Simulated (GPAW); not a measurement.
**MoS3 (model structure): convergence and level of theory in optics**

Settings are changed, step by step, from a base run on MoS3 (model structure). The cell was made here by substitution or stacking, whether or not such a phase is known. It was built so: All O replaced by S and W replaced by Mo in the Pm-3m structure of WO3. The cell given below was relaxed beforehand with the unnamed code.

Calculated with GPAW 26.7.0; DFT, PBE, plane-wave PAW (GPAW data sets), scalar-relativistic, RPA, optical limit.

## Step 1: The starting structure

It takes space group Pm-3m (No. 221, cubic). The conventional cell has a = 4.686 Å, b = 4.686 Å, c = 4.686 Å, α = 90.00°, β = 90.00°, γ = 90.00°. Mo has 6 S at 2.34 Å nearest. Nearest to S lie 2 Mo at 2.34 Å. All O replaced by S and W replaced by Mo in the Pm-3m structure of WO3. Farther neighbours and most contacts between anions are not listed.

## Step 2: Ground state

The self-consistent density comes first; it also tells whether there is a gap, which decides the occupations and the need for a Drude term.

This step: DFT, PBE, plane-wave PAW (GPAW data sets), scalar-relativistic, ground state (GPAW 26.7.0).

Contents of gs.py:

```python
from ase import Atoms
from ase.dft.bandgap import bandgap
from gpaw import GPAW, PW, FermiDirac

atoms = Atoms(['Mo', 'S', 'S', 'S'],
              cell=[[4.68616275, 0.00000000, 0.00000000],
                    [0.00000000, 4.68616275, 0.00000000],
                    [0.00000000, 0.00000000, 4.68616275]],
              scaled_positions=[[1.00000000, 0.00000000, 0.00000000],
                                [0.50000000, 1.00000000, 0.00000000],
                                [0.00000000, 0.50000000, 0.00000000],
                                [0.00000000, 0.00000000, 0.50000000]],
              pbc=[True, True, True])
atoms.calc = GPAW(mode=PW(400), xc='PBE', kpts={'size': (5, 5, 5), 'gamma': True},
                  occupations=FermiDirac(0.05), maxiter=150, txt='gs.txt')
print('energy (eV)', atoms.get_potential_energy())
print('Fermi level (eV)', atoms.calc.get_fermi_level())
print('valence electrons', atoms.calc.get_number_of_electrons())
print('gap (eV)', bandgap(atoms.calc, output=None)[0])
print('direct gap (eV)', bandgap(atoms.calc, direct=True, output=None)[0])
atoms.calc.write('gs.gpw')
```

Launch:

```bash
$ OMP_NUM_THREADS=1 python gs.py
```

Numbers of over 12 decimals in the logs are rounded to 6 here.

Log:

```text
__  _  _
 | _ |_)|_||  |
 |__||  | ||/\| - 26.7.0

Versions:
  Python: 3.12.14
  ASE:    3.29.0
  Numpy:  2.5.5
  Scipy:  1.18.1
  Libxc:  7.0.0

Input parameters:
  mode=PW(ecut=400.0),
  kpts=MonkhorstPack(size=(5, 5, 5), gamma=True),
  maxiter=150,
  occupations=Occupations(name='fermi-dirac', width=0.05, fixmagmom=False),
  xc=XC(name='PBE')

Diagonalizing LCAO Hamiltonian
Converting LCAO to pw mode
[...]
| band index |      eig [eV] | occ [0-2] |
|          0 |       -58.801 |     2.000 |
|        ... |               |           |
|         11 |         1.748 |     2.000 |
|         12 |         1.748 |     2.000 |
[...]
|         22 |        10.331 |     0.000 |
|         23 |        10.946 |     0.000 |

No gap
No difference between direct/indirect transitions

--- standard output ---
energy (eV) -23.381285
Fermi level (eV) 3.543865
valence electrons 32.0
gap (eV) 0.0
direct gap (eV) 0.0
[key lines of the parts left out:]
Converged in 11 steps
Free energy:     -23.413746
dipole moment: (-47.692854, -47.692854, -47.692854)  # |e|*Ang
```

Wall time 9 s (1 thread of Arm Neoverse V2, shared host); peak memory 0.15 GiB.

This step gave:

```
energy       : -23.38 eV
Fermi energy : 3.544 eV
electrons    : 32
```

There are states at the Fermi level within the smearing, so the occupations stay smeared and the carriers get a Drude term.

## Step 3: Bands for the response

At the fixed density, many empty bands are solved on the mesh of the response, since the spectrum sums over them.

This step: DFT, PBE, plane-wave PAW (GPAW data sets), scalar-relativistic, bands at fixed density (GPAW 26.7.0).

Contents of nscf.py:

```python
from ase.dft.bandgap import bandgap
from gpaw import GPAW, FermiDirac

calc = GPAW('gs.gpw').fixed_density(kpts={'size': (8, 8, 8), 'gamma': True}, nbands=42, convergence={'bands': 36},
                                    occupations=FermiDirac(0.05), txt='nscf.txt')
print('gap (eV)', bandgap(calc, output=None)[0])
print('direct gap (eV)', bandgap(calc, direct=True, output=None)[0])
calc.write('full.gpw', mode='all')
```

Launch:

```bash
$ OMP_NUM_THREADS=1 python nscf.py
```

Log:

```text
Diagonalizing LCAO Hamiltonian
Converting LCAO to pw mode
convergence criteria:
- Maximum integral of absolute [eigenst]ate change: 4e-08 eV^2 / valence electron
maximum number of iterations: 150

SCF iterations
|iter     |      energy | eigst |  dens |
|iter:   1||             | +2.80 |       |
|iter:   2||             | +1.63 |       |
|iter:   3||             | +0.87 |       |
[...]
|iter:  15||             | -6.58 |       |
|iter:  16||             | -7.10 |       |
|iter:  17||             | -7.62c|       |
SCF steps: 17
  __  _  _
 | _ |_)|_||  |
 |__||  | ||/\| - 26.7.0

Versions:
  Python: 3.12.14
  ASE:    3.29.0
  Numpy:  2.5.5
  Scipy:  1.18.1
  Libxc:  7.0.0

Input parameters:
  mode=PW(ecut=400.0),
  convergence={'bands': 36},
  gpts=array([24, 24, 24]),
  kpts=MonkhorstPack(size=(8, 8, 8), gamma=True),
  maxiter=150,
  nbands=42,
  occupations=Occupations(name='fermi-dirac', width=0.05, fixmagmom=False),
  parallel={},
  xc=XC(name='PBE')

--- standard output ---
gap (eV) 0.0
direct gap (eV) 0.0
```

Wall time 61 s (1 thread); peak memory 0.21 GiB.

## Step 4: Dielectric function, RPA

Transitions between filled and empty bands, summed over the zone, give the optical response, so mesh, band count and broadening shape it.

The induced potential is part of this response.

This step: DFT, PBE, plane-wave PAW (GPAW data sets), scalar-relativistic, RPA, optical limit (GPAW 26.7.0).

Contents of df.py:

```python
from gpaw.response.df import DielectricFunction

df = DielectricFunction('full.gpw', frequencies={'type': 'nonlinear', 'domega0': 0.03, 'omega2': 8},
                        ecut=30,
                        eta=0.05,
                        nbands=36,
                        rate=0.03,
                        txt='df.txt')
for direction in ['x']:
    df.get_dielectric_function(xc='RPA', direction=direction, filename=f'df_{direction}.csv')
```

Launch:

```bash
$ OMP_NUM_THREADS=1 python df.py
```

Log:

```text
Using integrator: PointIntegrator
NonLinearFrequencyDescriptor(from 0.000 to 78.754 eV, 518 points)
Nonperiodic BCs:  [False False False]
Using integrator: PointIntegrator
NonLinearFrequencyDescriptor(from 0.000 to 78.754 eV, 518 points)
Nonperiodic BCs:  [False False False]
Using integrator: PointIntegrator

Calculating chi0 body with:
    Ground state adapter containing:
    Number of spins: 1
    Number of kpoints: 512
    Number of irreducible kpoints: 35
    Number of completely occupied states: 13
    Number of partially occupied states: 21

[...]
Integral kind: spectral function wings

Calculating drude chi0 with:
    Number of frequency points:518
    Plasma frequency decay rate: 0.03 eV

    Ground state adapter containing:
    Number of spins: 1
    Number of kpoints: 512
    Number of irreducible kpoints: 35
    Number of completely occupied states: 13
    Number of partially occupied states: 21

Symmetries of q_c:
    Direct symmetries (Uq -> q): 48
    Indirect symmetries (TUq -> q): 0
In total 48 allowed symmetries.

35 groups of equivalent kpoints. 93.1640625% reduction.

Integral kind: intraband
Plasma frequency:
[[3.+0.j 0.+0.j 0.+0.j]
 [0.+0.j 3.+0.j 0.+0.j]
 [0.+0.j 0.+0.j 3.+0.j]]
```

It took 11 s on 1 thread; peak memory 0.25 GiB.

The Im ε, E ∥ x has structure finer than the step of the table below, so its rows give means over 0.25 eV, whole bins alone (the curve runs from 0.305 to 13.3 eV). Peaks (eV: height): 0.683: 23.1, 1.212: 69.2.

Sum at mesh points, not converged in k. Table of Im ε, E ∥ x by photon energy; means over each step:

| photon energy (eV) | Im ε, E ∥ x |
| --- | --- |
| 0.50 | 10.9 |
| 0.75 | 14.4 |
| 1.00 | 22.0 |
| 1.25 | 50.9 |
| 1.50 | 26.0 |
| 1.75 | 11.0 |
| 2.00 | 4.12 |
| 2.25 | 2.32 |
| 2.50 | 2.10 |
| 2.75 | 3.28 |
| 3.00 | 5.22 |
| 3.25 | 3.21 |
| 3.50 | 4.45 |
| 3.75 | 6.12 |
| 4.00 | 4.85 |
| 4.25 | 7.37 |
| 4.50 | 3.38 |
| 4.75 | 4.14 |
| 5.00 | 3.85 |
| 5.25 | 3.25 |
| 5.50 | 2.11 |
| 5.75 | 3.88 |
| 6.00 | 2.41 |
| 6.25 | 2.33 |
| 6.50 | 0.829 |
| 6.75 | 1.40 |
| 7.00 | 1.16 |
| 7.25 | 1.20 |
| 7.50 | 1.57 |
| 7.75 | 1.28 |
| 8.00 | 1.41 |
| 8.25 | 2.13 |
| 8.50 | 2.44 |
| 8.75 | 2.06 |
| 9.00 | 2.25 |
| 9.25 | 2.73 |
| 9.50 | 2.49 |
| 9.75 | 2.43 |
| 10.00 | 2.11 |
| 10.25 | 1.76 |
| 10.50 | 1.85 |
| 10.75 | 1.82 |
| 11.00 | 1.86 |
| 11.25 | 1.67 |
| 11.50 | 1.58 |
| 11.75 | 1.34 |
| 12.00 | 1.23 |
| 12.25 | 1.00 |
| 12.50 | 0.980 |
| 12.75 | 1.10 |
| 13.00 | 0.996 |

## Step 5: Fewer bands

Transitions reach only as high as the empty bands summed, and the bands left out also lower the static response.

df.py: that of step 4 with these lines changed.

```diff
@@ -5,3 +5,3 @@
                         eta=0.05,
-                        nbands=36,
+                        nbands=22,
                         rate=0.03,
```

Launch:

```bash
$ OMP_NUM_THREADS=1 python df.py
```

Log:

```text
Using integrator: PointIntegrator
NonLinearFrequencyDescriptor(from 0.000 to 70.275 eV, 506 points)
Nonperiodic BCs:  [False False False]
Using integrator: PointIntegrator
NonLinearFrequencyDescriptor(from 0.000 to 70.275 eV, 506 points)
Nonperiodic BCs:  [False False False]
Using integrator: PointIntegrator

Calculating chi0 body with:
    Ground state adapter containing:
    Number of spins: 1
    Number of kpoints: 512
    Number of irreducible kpoints: 35
    Number of completely occupied states: 13
    Number of partially occupied states: 21

[...]
Integral kind: spectral function wings

Calculating drude chi0 with:
    Number of frequency points:506
    Plasma frequency decay rate: 0.03 eV

    Ground state adapter containing:
    Number of spins: 1
    Number of kpoints: 512
    Number of irreducible kpoints: 35
    Number of completely occupied states: 13
    Number of partially occupied states: 21

Symmetries of q_c:
    Direct symmetries (Uq -> q): 48
    Indirect symmetries (TUq -> q): 0
In total 48 allowed symmetries.

35 groups of equivalent kpoints. 93.1640625% reduction.

Integral kind: intraband
Plasma frequency:
[[3.+0.j 0.+0.j 0.+0.j]
 [0.+0.j 3.+0.j 0.+0.j]
 [0.+0.j 0.+0.j 3.+0.j]]
```

Run time: 7.1 s. Hardware: 1 thread; peak memory 0.25 GiB.

The runs together. Im ε against photon energy; read off at these points:

| photon energy (eV) | base run | fewer bands |
| --- | --- | --- |
| 0.500 | 8.51 | 8.52 |
| 0.683 | 23.1 | 23.1 |
| 0.750 | 13.1 | 13.1 |
| 1.000 | 18.5 | 18.3 |
| 1.212 | 69.1 | 68.8 |
| 1.250 | 59.8 | 60.2 |
| 1.500 | 27.7 | 27.4 |
| 1.556 | 30.7 | 30.9 |
| 1.750 | 11.0 | 11.1 |
| 2.000 | 3.79 | 3.87 |
| 2.250 | 1.91 | 1.92 |
| 2.500 | 2.12 | 2.11 |
| 2.750 | 3.01 | 2.92 |
| 3.000 | 5.94 | 5.79 |
| 3.250 | 2.50 | 2.32 |
| 3.500 | 4.34 | 4.03 |
| 3.750 | 8.17 | 7.73 |
| 4.000 | 4.18 | 3.96 |
| 4.156 | 8.41 | - |
| 4.250 | 7.76 | - |
| 4.500 | 3.06 | - |
| 4.750 | 5.19 | - |
| 5.000 | 4.34 | - |
| 5.250 | 3.70 | - |
| 5.500 | 1.72 | - |
| 5.750 | 4.13 | - |
| 6.000 | 2.42 | - |
| 6.250 | 2.67 | - |
| 6.500 | 0.653 | - |
| 6.750 | 1.67 | - |
| 7.000 | 1.08 | - |
| 7.250 | 1.05 | - |
| 7.500 | 1.59 | - |
| 7.750 | 1.34 | - |
| 8.000 | 1.41 | - |
| 8.250 | 2.09 | - |
| 8.500 | 2.48 | - |
| 8.750 | 1.95 | - |
| 9.000 | 2.28 | - |
| 9.250 | 2.75 | - |
| 9.500 | 2.33 | - |
| 9.750 | 2.48 | - |
| 10.000 | 2.08 | - |
| 10.250 | 1.67 | - |
| 10.500 | 1.84 | - |
| 10.750 | 1.82 | - |
| 11.000 | 1.91 | - |
| 11.250 | 1.60 | - |
| 11.500 | 1.61 | - |
| 11.750 | 1.36 | - |
| 12.000 | 1.27 | - |
| 12.250 | 0.971 | - |
| 12.500 | 0.936 | - |
| 12.750 | 1.12 | - |
| 13.000 | 0.948 | - |
| 13.250 | 1.05 | - |

## Step 6: One more variant

In this try the input is made faulty on purpose, to show what that does.

df.py: that of step 5 with these lines changed.

```diff
@@ -5,4 +5,5 @@
                         eta=0.05,
-                        nbands=22,
+                        nbands=36,
                         rate=0.03,
+                        intraband=False,
                         txt='df.txt')
```

Launch:

```bash
$ OMP_NUM_THREADS=1 python df.py
```

Log:

```text
Using integrator: PointIntegrator
NonLinearFrequencyDescriptor(from 0.000 to 78.754 eV, 518 points)
Nonperiodic BCs:  [False False False]
Using integrator: PointIntegrator
NonLinearFrequencyDescriptor(from 0.000 to 78.754 eV, 518 points)
Nonperiodic BCs:  [False False False]

Calculating chi0 body with:
    Ground state adapter containing:
    Number of spins: 1
    Number of kpoints: 512
    Number of irreducible kpoints: 35
    Number of completely occupied states: 13
    Number of partially occupied states: 21

    Linear response parametrization:
    q_c: [0.0, 0.0, 0.0]
    Number of frequency points: 518
    Planewave cutoff: 30.0
    Number of bands: 36
    Number of planewaves: 33
    Broadening (eta): 0.05

Integrating chi0 body.

Symmetries of q_c:
    Direct symmetries (Uq -> q): 48
    Indirect symmetries (TUq -> q): 0
In total 48 allowed symmetries.

35 groups of equivalent kpoints. 93.1640625% reduction.

Integral kind: spectral function

Calculating chi0 optical extensions with:
    Ground state adapter containing:
    Number of spins: 1
    Number of kpoints: 512
    Number of irreducible kpoints: 35
    Number of completely occupied states: 13
    Number of partially occupied states: 21

    Linear response parametrization:
    Number of frequency points: 518
    Planewave cutoff: 30.0
    Number of bands: 36
    Number of planewaves: 33
    Broadening (eta): 0.05
Integrating chi0 head and wings.

Symmetries of q_c:
    Direct symmetries (Uq -> q): 48
    Indirect symmetries (TUq -> q): 0
In total 48 allowed symmetries.

35 groups of equivalent kpoints. 93.1640625% reduction.

Integral kind: spectral function wings
```

Elapsed: 11 s, on 1 thread; peak memory 0.25 GiB.

The run finished. A setting was moved off its sound value on purpose, so it serves as a test and not as the result.

The fault put into the input: the carriers' term left out of a metal.

The cure is to go back to the base run's input.

The Im ε has structure finer than the step of the table below, so its rows give means over 0.5 eV, whole bins alone (the curve runs from 0.305 to 13.3 eV). Peaks (eV: height): sound run 0.68: 23.1, 1.21: 69.2; this run 0.68: 21.4, 1.21: 68.9.

The runs together. Im ε against photon energy; means over each step:

| photon energy (eV) | sound run | this run |
| --- | --- | --- |
| 1.0 | 28.9 | 28.3 |
| 1.5 | 26.2 | 26.0 |
| 2.0 | 4.90 | 4.83 |
| 2.5 | 2.13 | 2.10 |
| 3.0 | 4.51 | 4.49 |
| 3.5 | 4.45 | 4.43 |
| 4.0 | 6.12 | 6.11 |
| 4.5 | 4.42 | 4.41 |
| 5.0 | 3.88 | 3.87 |
| 5.5 | 2.70 | 2.69 |
| 6.0 | 2.82 | 2.82 |
| 6.5 | 1.23 | 1.23 |
| 7.0 | 1.27 | 1.27 |
| 7.5 | 1.46 | 1.46 |
| 8.0 | 1.45 | 1.45 |
| 8.5 | 2.32 | 2.32 |
| 9.0 | 2.26 | 2.26 |
| 9.5 | 2.57 | 2.57 |
| 10.0 | 2.15 | 2.15 |
| 10.5 | 1.80 | 1.80 |
| 11.0 | 1.80 | 1.80 |
| 11.5 | 1.55 | 1.55 |
| 12.0 | 1.19 | 1.19 |
| 12.5 | 1.00 | 1.00 |
| 13.0 | 1.03 | 1.03 |

(Part 1 of 2 ends here.)

[Machine, clock and banner lines and Python warnings are left out of the logs.]

[Logs are printed without paths, hosts, clocks, repeated set-up lines and the standing remarks that a program may print on its own settings, such as how far it seeks lower states.]

[Hosts, paths, dates, database ids (printed as entryN), source tags and the programs' standing remarks are cut or masked in the printed files.]
